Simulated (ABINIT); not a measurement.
## MoS2 (P6_3/mmc): G0W0 in ABINIT against the wavefunction cutoff in GW

Aim: move the wavefunction cutoff in GW of a G0W0 run on MoS2 (P6_3/mmc) over a wide range.

Calculated with ABINIT 10.8.3; PBE and many-body steps on it, plane waves.

The database entry behind the starting cell differs from later determinations by our own check (about 0.3 % long), so it need not match the best structure at ambient conditions.

### Step 1. Starting point

It takes space group P6_3/mmc (No. 194, hexagonal). Conventional cell: a = 3.169 Å, b = 3.169 Å, c = 12.324 Å, α = 90.00°, β = 90.00°, γ = 120.00°. Nearest to Mo lie 6 S at 2.41 Å. Nearest to S lie 3 Mo at 2.41 Å. Farther neighbours and most contacts between anions are not listed.

As a file:

```cif
data_structure
_symmetry_space_group_name_H-M 'P 1'
_symmetry_Int_Tables_number 1
_cell_length_a 3.1690
_cell_length_b 3.1690
_cell_length_c 12.3240
_cell_angle_alpha 90.000
_cell_angle_beta 90.000
_cell_angle_gamma 120.000
_cell_volume 107.18
loop_
_atom_site_label
_atom_site_type_symbol
_atom_site_fract_x
_atom_site_fract_y
_atom_site_fract_z
_atom_site_occupancy
Mo1 Mo 0.33333 0.66667 0.25000 1
Mo2 Mo 0.66667 0.33333 0.75000 1
S3 S 0.33333 0.66667 0.62300 1
S4 S 0.66667 0.33333 0.12300 1
S5 S 0.33333 0.66667 0.87700 1
S6 S 0.66667 0.33333 0.37700 1
```

The cell and positions come from the Crystallography Open Database and are kept as given unless a step says otherwise.

### Step 2. Screening, 6×6×1 mesh, 106 bands, screening to 130.6 eV

This step: ABINIT 10.8.3; RPA screening on PBE, plane waves, norm-conserving pseudopotentials.

The RPA dielectric matrix is built and inverted for each q.

The input, run.abi:

```
acell 3*1.0 Angstrom
rprim 
  3.169000000004 -0.000000000001 0.000000000000
  -1.584500000001 2.744434504597 0.000000000000
  0.000000000000 0.000000000000 12.324000000000
ntypat 2
znucl 42 16
natom 6
typat 1 1 2 2 2 2
xred 
  0.333333333333 0.666666666667 0.250000000000
  0.666666666667 0.333333333333 0.750000000000
  0.333333333333 0.666666666667 0.623000000000
  0.666666666667 0.333333333333 0.123000000000
  0.333333333333 0.666666666667 0.877000000000
  0.666666666667 0.333333333333 0.377000000000
pp_dirpath "pseudos"
pseudos "Mo.upf, S.upf"
ecut 36
ngkpt 6 6 1
nshiftk 1
shiftk 0 0 0
kptopt 1
chksymbreak 0
istwfk *1
occopt 1
irdwfk 1
optdriver 3
nband 106
ecuteps 4.8
inclvkb 2
awtr 1
symchi 1
ecutwfn 10.8
indata_prefix "in"
outdata_prefix "out"
tmpdata_prefix "tmp"
```

Run with:

```bash
$ OMP_NUM_THREADS=1 mpirun -n 8 abinit run.abi > log
```

The program printed:

```text
.Version 10.8.3 of ABINIT. v10.8.2 released Aug 2026.

 Symmetries : space group P6_3/m m c (#194); Bravais hP (primitive hexag.)
[... echo of the input left out ...]
== DATASET  1 ==================================================================
-   mpi_nproc: 8, omp_nthreads: 1 (-1 if OMP is not activated)

--- !DatasetInfo
iteration_state: {dtset: 1, }
dimensions: {natom: 6, nkpt: 7, mband: 106, nsppol: 1, nspinor: 1, nspden: 1, mpw: 1248, }
cutoff_energies: {ecut:  10.8, pawecutdg:  -1.0, }
electrons: {nelect:   5.20000000E+01, charge:   0.00000000E+00, occopt:   1.00000000E+00, tsmear:   1.00000000E-02, }

 SCREENING: Calculation of the susceptibility and dielectric matrices

 Based on a program developped by R.W. Godby, V. Olevano, G. Onida, and L. Reining.
 Incorporated in ABINIT by V. Olevano, G.-M. Rignanese, and M. Torrent.
.Using double precision arithmetic ; gwpc =  8

[... cell and pseudopotentials left out ...]
--------------------------------------------------------------------------------

 ==== K-mesh for the wavefunctions ====
 Number of points in the irreducible wedge :     7
[... list of points left out ...]
 Together with 24 symmetry operations and time-reversal symmetry
 yields    36 points in the full Brillouin Zone.

 ==== Q-mesh for the screening function ====
 Number of points in the irreducible wedge :     7
[... list of points left out ...]
 Together with 24 symmetry operations and time-reversal symmetry
 yields    36 points in the full Brillouin Zone.

 setmesh: FFT mesh size selected  =    15x   15x   60
          total number of points  =        13500

 vcoul_init : cutoff-mode = AUXILIARY_FUNCTION
 q-points for optical limit:   1
     1)      0.000010    0.000020    0.000030

- screening: taking advantage of time-reversal symmetry
- Maximum band index for partially occupied states nbvw = 26
- Remaining bands to be divided among processors   nbcw = 80
- Number of bands treated by each node ~10

 Number of electrons calculated from density =   51.8895; Expected =   52.0000
 average of density, n =  0.071739
 r_s =    1.4930
 omega_plasma =   25.8365 [eV]

 calculating chi0 at frequencies [eV] :
  1    0.000000E+00    0.000000E+00
  2    0.000000E+00    2.583649E+01

--------------------------------------------------------------------------------
  q-point number  1        q = ( 0.000000, 0.000000, 0.000000) [r.l.u.]
--------------------------------------------------------------------------------
[... chi0 elements left out ...]
 For q-point:  0.000010 0.000020 0.000030
  dielectric constant =  14.6061
  dielectric constant without local fields =  16.4212

  Average fulfillment of the sum rule on Im[epsilon] for q-point    1 :     69.35  [%]
[... wings left out ...]
  q-point number  2        q = ( 0.166667, 0.000000, 0.000000) [r.l.u.]
--------------------------------------------------------------------------------
[... chi0 elements left out ...]
  Average fulfillment of the sum rule on Im[epsilon] for q-point    2 :     73.03  [%]

 [... 5 further q-points ...]
```

Elapsed: 21 s, on 8 MPI ranks of Arm Neoverse V1, shared host; peak memory 1 GiB; 2.8 min of CPU time.

This step gave:

```
ε∞ with local fields, on this mesh, along the program's q direction : 14.61
the same without local fields                                       : 16.42
plasma frequency                                                    : 25.84 eV
plane waves in the screening matrix                                 : 341
```

Local fields lower ε∞ by 11 %. On a Γ-centred mesh this coarse the value itself is usually too large, while a short band sum pulls it down.

### Step 3. 10.8 Ha

This step: G0W0 on PBE, plane waves, norm-conserving pseudopotentials.

run.abi: that of step 2 with these lines changed.

```diff
@@ -27,8 +27,19 @@
 irdwfk 1
-optdriver 3
+optdriver 4
 nband 106
+gwcalctyp 0
+ecutsigx 10.8
+symsigma 1
+nkptgw 3
+kptgw 
+  0.0000000000 0.0000000000 0.0000000000
+  0.1666666667 0.1666666667 0.0000000000
+  0.3333333333 0.3333333333 0.0000000000
+bdgw 
+  25 28
+  25 28
+  25 28
 ecuteps 4.8
-inclvkb 2
-awtr 1
-symchi 1
+irdscr 1
+ppmodel 1
 ecutwfn 10.8
```

The program printed:

```text
.Version 10.8.3 of ABINIT. v10.8.2 released Aug 2026.

 Symmetries : space group P6_3/m m c (#194); Bravais hP (primitive hexag.)
[... echo of the input left out ...]
== DATASET  1 ==================================================================
-   mpi_nproc: 8, omp_nthreads: 1 (-1 if OMP is not activated)

--- !DatasetInfo
iteration_state: {dtset: 1, }
dimensions: {natom: 6, nkpt: 7, mband: 106, nsppol: 1, nspinor: 1, nspden: 1, mpw: 1248, }
cutoff_energies: {ecut:  10.8, pawecutdg:  -1.0, }
electrons: {nelect:   5.20000000E+01, charge:   0.00000000E+00, occopt:   1.00000000E+00, tsmear:   1.00000000E-02, }

 SIGMA: Calculation of the GW corrections

 Based on a program developped by R.W. Godby, V. Olevano, G. Onida, and L. Reining.
 Incorporated in ABINIT by V. Olevano, G.-M. Rignanese, and M. Torrent.
.Using double precision arithmetic ; gwpc =  8

[... cell and pseudopotentials left out ...]
--------------------------------------------------------------------------------

 ==== K-mesh for the wavefunctions ====
 Number of points in the irreducible wedge :     7
[... list of points left out ...]
 Together with 24 symmetry operations and time-reversal symmetry
 yields    36 points in the full Brillouin Zone.

 ==== Q-mesh for screening function ====
 Number of points in the irreducible wedge :     7
[... list of points left out ...]
 Together with 24 symmetry operations and time-reversal symmetry
 yields    36 points in the full Brillouin Zone.

 vcoul_init : cutoff-mode = AUXILIARY_FUNCTION
 q-points for optical limit:   1
     1)      0.000010    0.000020    0.000030
 setmesh: FFT mesh size selected  =    15x   15x   72
          total number of points  =        16200

 Number of electrons calculated from density =   51.8895; Expected =   52.0000
 average of density, n =  0.071739
 r_s =    1.4930
 omega_plasma =   25.8365 [eV]

 === KS Band Gaps ===
  >>>> For spin  1
   Minimum direct gap =   1.6539 [eV], located at k-point      :   0.3333  0.3333  0.0000
   Fundamental gap    =   0.8888 [eV], Top of valence bands at :   0.0000  0.0000  0.0000
                                       Bottom of conduction at :   0.1667  0.1667  0.0000
 SIGMA fundamental parameters:
 PLASMON POLE MODEL  1
 number of plane-waves for SigmaX                 1241
 number of plane-waves for SigmaC and W            341
 number of plane-waves for wavefunctions          1241
 number of bands                                   106
 number of independent spin polarizations            1
 number of spinorial components                      1
 number of k-points in IBZ                           7
 number of q-points in IBZ                           7
 number of symmetry operations                      24
 number of k-points in BZ                           36
 number of q-points in BZ                           36
 number of frequencies for dSigma/dE                 9
 frequency step for dSigma/dE [eV]                0.25
 number of omega for Sigma on real axis              0
 max omega for Sigma on real axis  [eV]           0.00
 zcut for avoiding poles [eV]                     0.10

 EPSILON^-1 parameters (SCR file):
 dimension of the eps^-1 matrix on file            341
 dimension of the eps^-1 matrix used               341
 number of plane-waves for wavefunctions          1241
 number of bands                                   106
 number of q-points in IBZ                           7
 number of frequencies                               2
 number of real frequencies                          1
 number of imag frequencies                          1

 matrix elements of self-energy operator (all in [eV])

 Perturbative Calculation

--- !SelfEnergy_ee
iteration_state: {dtset: 1, }
kpoint     : [   0.000,    0.000,    0.000, ]
spin       : 1
KS_gap     :    2.100
QP_gap     :    2.461
Delta_QP_KS:    0.361
data: !SigmaeeData |
     Band     E0 <VxcDFT>   SigX SigC(E0)      Z dSigC/dE  Sig(E)    E-E0       E
       25   7.290 -15.305 -16.389   1.755   0.780  -0.282 -14.781   0.524   7.814
       26   8.434 -16.291 -16.825   1.328   0.777  -0.286 -15.674   0.617   9.052
       27  10.534 -15.592 -10.996  -3.344   0.782  -0.279 -14.613   0.979  11.513
       28  10.534 -15.592 -10.996  -3.344   0.782  -0.279 -14.613   0.979  11.513

--- !SelfEnergy_ee
iteration_state: {dtset: 1, }
kpoint     : [   0.167,    0.167,    0.000, ]
spin       : 1
KS_gap     :    2.343
QP_gap     :    2.653
Delta_QP_KS:    0.309
data: !SigmaeeData |
     Band     E0 <VxcDFT>   SigX SigC(E0)      Z dSigC/dE  Sig(E)    E-E0       E
       25   6.952 -15.929 -17.230   2.030   0.776  -0.289 -15.363   0.566   7.518
       26   6.980 -16.047 -17.271   2.006   0.776  -0.289 -15.440   0.607   7.586
[...]
--- !SelfEnergy_ee
iteration_state: {dtset: 1, }
kpoint     : [   0.333,    0.333,    0.000, ]
spin       : 1
KS_gap     :    1.654
QP_gap     :    2.221
Delta_QP_KS:    0.567
data: !SigmaeeData |
     Band     E0 <VxcDFT>   SigX SigC(E0)      Z dSigC/dE  Sig(E)    E-E0       E
[...]
26   7.832 -16.399 -16.787   1.296   0.780  -0.283 -15.691   0.708   8.540
       27   9.486 -17.433 -12.990  -2.805   0.779  -0.284 -16.157   1.275  10.762
       28   9.486 -17.433 -12.990  -2.805   0.779  -0.284 -16.157   1.275  10.762

== END DATASET(S) ==============================================================
================================================================================

 -outvars: echo values of variables after computation  --------
           etotal      0.0000000000E+00
            nband         106
             nkpt           7
          spgroup         194
 [... the other variables as echoed above ...]

 Calculation completed.
```

Run time: 14 s. Hardware: 8 MPI ranks; peak memory 1.1 GiB.

This step gave:

```yaml
g0w0_gap_on_the_points_computed: 1.187 eV
starting_gap_on_the_mesh: 0.8887 eV
k_of_the_valence_top: 0, 0, 0
k_of_the_conduction_bottom: 0.1667, 0.1667, 0
z_at_the_valence_top: 0.777
z_at_the_conduction_bottom: 0.786
least_direct_g0w0_gap_on_the_computed_points: 2.222 eV
```

### Step 4. Screening, 6×6×1 mesh, 106 bands, screening to 130.6 eV

This step: RPA screening on PBE, plane waves, norm-conserving pseudopotentials.

run.abi: that of step 3 with these lines changed.

```diff
@@ -27,20 +27,9 @@
 irdwfk 1
-optdriver 4
+optdriver 3
 nband 106
-gwcalctyp 0
-ecutsigx 10.8
-symsigma 1
-nkptgw 3
-kptgw 
-  0.0000000000 0.0000000000 0.0000000000
-  0.1666666667 0.1666666667 0.0000000000
-  0.3333333333 0.3333333333 0.0000000000
-bdgw 
-  25 28
-  25 28
-  25 28
 ecuteps 4.8
-irdscr 1
-ppmodel 1
-ecutwfn 10.8
+inclvkb 2
+awtr 1
+symchi 1
+ecutwfn 18
 indata_prefix "in"
```

The program printed:

```text
.Version 10.8.3 of ABINIT. v10.8.2 released Aug 2026.

 Symmetries : space group P6_3/m m c (#194); Bravais hP (primitive hexag.)
[... echo of the input left out ...]
== DATASET  1 ==================================================================
-   mpi_nproc: 8, omp_nthreads: 1 (-1 if OMP is not activated)

--- !DatasetInfo
iteration_state: {dtset: 1, }
dimensions: {natom: 6, nkpt: 7, mband: 106, nsppol: 1, nspinor: 1, nspden: 1, mpw: 2644, }
cutoff_energies: {ecut:  18.0, pawecutdg:  -1.0, }
electrons: {nelect:   5.20000000E+01, charge:   0.00000000E+00, occopt:   1.00000000E+00, tsmear:   1.00000000E-02, }

 SCREENING: Calculation of the susceptibility and dielectric matrices

 Based on a program developped by R.W. Godby, V. Olevano, G. Onida, and L. Reining.
 Incorporated in ABINIT by V. Olevano, G.-M. Rignanese, and M. Torrent.
.Using double precision arithmetic ; gwpc =  8

[... cell and pseudopotentials left out ...]
--------------------------------------------------------------------------------

 ==== K-mesh for the wavefunctions ====
 Number of points in the irreducible wedge :     7
[... list of points left out ...]
 Together with 24 symmetry operations and time-reversal symmetry
 yields    36 points in the full Brillouin Zone.

 ==== Q-mesh for the screening function ====
 Number of points in the irreducible wedge :     7
[... list of points left out ...]
 Together with 24 symmetry operations and time-reversal symmetry
 yields    36 points in the full Brillouin Zone.

 setmesh: FFT mesh size selected  =    15x   15x   72
          total number of points  =        16200

 vcoul_init : cutoff-mode = AUXILIARY_FUNCTION
 q-points for optical limit:   1
     1)      0.000010    0.000020    0.000030

- screening: taking advantage of time-reversal symmetry
- Maximum band index for partially occupied states nbvw = 26
- Remaining bands to be divided among processors   nbcw = 80
- Number of bands treated by each node ~10

 Number of electrons calculated from density =   51.9856; Expected =   52.0000
 average of density, n =  0.071872
 r_s =    1.4921
 omega_plasma =   25.8604 [eV]

 calculating chi0 at frequencies [eV] :
  1    0.000000E+00    0.000000E+00
  2    0.000000E+00    2.586042E+01

--------------------------------------------------------------------------------
  q-point number  1        q = ( 0.000000, 0.000000, 0.000000) [r.l.u.]
--------------------------------------------------------------------------------
[... chi0 elements left out ...]
 For q-point:  0.000010 0.000020 0.000030
  dielectric constant =  14.5061
  dielectric constant without local fields =  16.3098

  Average fulfillment of the sum rule on Im[epsilon] for q-point    1 :     69.45  [%]
[... wings left out ...]
  q-point number  2        q = ( 0.166667, 0.000000, 0.000000) [r.l.u.]
--------------------------------------------------------------------------------
[... chi0 elements left out ...]
  Average fulfillment of the sum rule on Im[epsilon] for q-point    2 :     73.08  [%]

 [... 5 further q-points ...]
```

The job ended after 26 s (8 MPI ranks; peak memory 1.2 GiB; 3.4 min of CPU time).

This step gave:

```yaml
eps_infinity_with_local_fields_on_this_mesh_along_the_program_s_q_direction: 14.51
the_same_without_local_fields: 16.31
plasma_frequency: 25.86 eV
plane_waves_in_the_screening_matrix: 341
```

### Step 5. 18 Ha

The self-energy is evaluated for the states that the input lists, and the levels follow from it, in one-shot runs by the linearised quasiparticle equation.

This step: G0W0 on PBE, plane waves, norm-conserving pseudopotentials.

run.abi: that of step 4 with these lines changed.

```diff
@@ -27,8 +27,19 @@
 irdwfk 1
-optdriver 3
+optdriver 4
 nband 106
+gwcalctyp 0
+ecutsigx 18
+symsigma 1
+nkptgw 3
+kptgw 
+  0.0000000000 0.0000000000 0.0000000000
+  0.1666666667 0.1666666667 0.0000000000
+  0.3333333333 0.3333333333 0.0000000000
+bdgw 
+  25 28
+  25 28
+  25 28
 ecuteps 4.8
-inclvkb 2
-awtr 1
-symchi 1
+irdscr 1
+ppmodel 1
 ecutwfn 18
```

The program printed:

```text
.Version 10.8.3 of ABINIT. v10.8.2 released Aug 2026.

 Symmetries : space group P6_3/m m c (#194); Bravais hP (primitive hexag.)
[... echo of the input left out ...]
== DATASET  1 ==================================================================
-   mpi_nproc: 8, omp_nthreads: 1 (-1 if OMP is not activated)

--- !DatasetInfo
iteration_state: {dtset: 1, }
dimensions: {natom: 6, nkpt: 7, mband: 106, nsppol: 1, nspinor: 1, nspden: 1, mpw: 2644, }
cutoff_energies: {ecut:  18.0, pawecutdg:  -1.0, }
electrons: {nelect:   5.20000000E+01, charge:   0.00000000E+00, occopt:   1.00000000E+00, tsmear:   1.00000000E-02, }

 SIGMA: Calculation of the GW corrections

 Based on a program developped by R.W. Godby, V. Olevano, G. Onida, and L. Reining.
 Incorporated in ABINIT by V. Olevano, G.-M. Rignanese, and M. Torrent.
.Using double precision arithmetic ; gwpc =  8

[... cell and pseudopotentials left out ...]
--------------------------------------------------------------------------------

 ==== K-mesh for the wavefunctions ====
 Number of points in the irreducible wedge :     7
[... list of points left out ...]
 Together with 24 symmetry operations and time-reversal symmetry
 yields    36 points in the full Brillouin Zone.

 ==== Q-mesh for screening function ====
 Number of points in the irreducible wedge :     7
[... list of points left out ...]
 Together with 24 symmetry operations and time-reversal symmetry
 yields    36 points in the full Brillouin Zone.

 vcoul_init : cutoff-mode = AUXILIARY_FUNCTION
 q-points for optical limit:   1
     1)      0.000010    0.000020    0.000030
 setmesh: FFT mesh size selected  =    20x   20x   90
          total number of points  =        36000

 Number of electrons calculated from density =   51.9856; Expected =   52.0000
[...]
number of plane-waves for wavefunctions          2625
 number of bands                                   106
 number of q-points in IBZ                           7
 number of frequencies                               2
 number of real frequencies                          1
 number of imag frequencies                          1

 matrix elements of self-energy operator (all in [eV])

 Perturbative Calculation

--- !SelfEnergy_ee
iteration_state: {dtset: 1, }
kpoint     : [   0.000,    0.000,    0.000, ]
spin       : 1
KS_gap     :    2.100
QP_gap     :    2.483
Delta_QP_KS:    0.383
data: !SigmaeeData |
     Band     E0 <VxcDFT>   SigX SigC(E0)      Z dSigC/dE  Sig(E)    E-E0       E
       25   7.290 -15.414 -16.643   1.745   0.778  -0.285 -15.013   0.401   7.691
       26   8.434 -16.393 -17.070   1.313   0.776  -0.288 -15.900   0.494   8.928
       27  10.534 -15.685 -11.183  -3.379   0.780  -0.281 -14.809   0.877  11.411
[...]
--- !SelfEnergy_ee
iteration_state: {dtset: 1, }
kpoint     : [   0.167,    0.167,    0.000, ]
spin       : 1
KS_gap     :    2.343
QP_gap     :    2.663
Delta_QP_KS:    0.319
data: !SigmaeeData |
     Band     E0 <VxcDFT>   SigX SigC(E0)      Z dSigC/dE  Sig(E)    E-E0       E
[...]
--- !SelfEnergy_ee
iteration_state: {dtset: 1, }
kpoint     : [   0.333,    0.333,    0.000, ]
spin       : 1
KS_gap     :    1.654
QP_gap     :    2.188
Delta_QP_KS:    0.535
data: !SigmaeeData |
     Band     E0 <VxcDFT>   SigX SigC(E0)      Z dSigC/dE  Sig(E)    E-E0       E
[...]
27   9.486 -17.611 -13.354  -2.845   0.776  -0.288 -16.515   1.096  10.583
       28   9.486 -17.611 -13.354  -2.845   0.776  -0.288 -16.515   1.096  10.583

== END DATASET(S) ==============================================================
================================================================================

 -outvars: echo values of variables after computation  --------
           etotal      0.0000000000E+00
            nband         106
             nkpt           7
          spgroup         194
 [... the other variables as echoed above ...]

 Calculation completed.
```

Wall time 15 s (8 MPI ranks); peak memory 1.2 GiB.

This step gave:

- G0W0 gap on the points computed: 1.192 eV
- starting gap on the mesh: 0.8887 eV
- k of the valence top: 0, 0, 0
- k of the conduction bottom: 0.1667, 0.1667, 0
- Z at the valence top: 0.776
- Z at the conduction bottom: 0.785
- least direct G0W0 gap on the computed points: 2.189 eV

The gap on the mesh goes from 0.89 eV to 1.19 eV, a correction of +0.30 eV.

[end of part 1 of 2]

[Paths, hosts, dates, memory and timing lines, banners, echoed tables and standing remarks are left out of the program output.]

[Logs are printed without paths, hosts, clocks, repeated set-up lines and the standing remarks that a program may print on its own settings, such as how far it seeks lower states.]

[Runs of the session that timed out or met a known fault of the program may be left out.]

[Hosts, paths, dates, database ids (printed as entryN), source tags and the programs' standing remarks are cut or masked in the printed files.]

[G0W0 gaps are taken among the corrected bands and points alone; a level outside them can change the order at an edge.]

[Where the unnamed code stands beside ABINIT at settings called matched, ABINIT's density can come from a denser mesh and the files from another edition; pairs whose starting gaps differed by over 0.03 eV were left out, so agreement reads better than it is.]
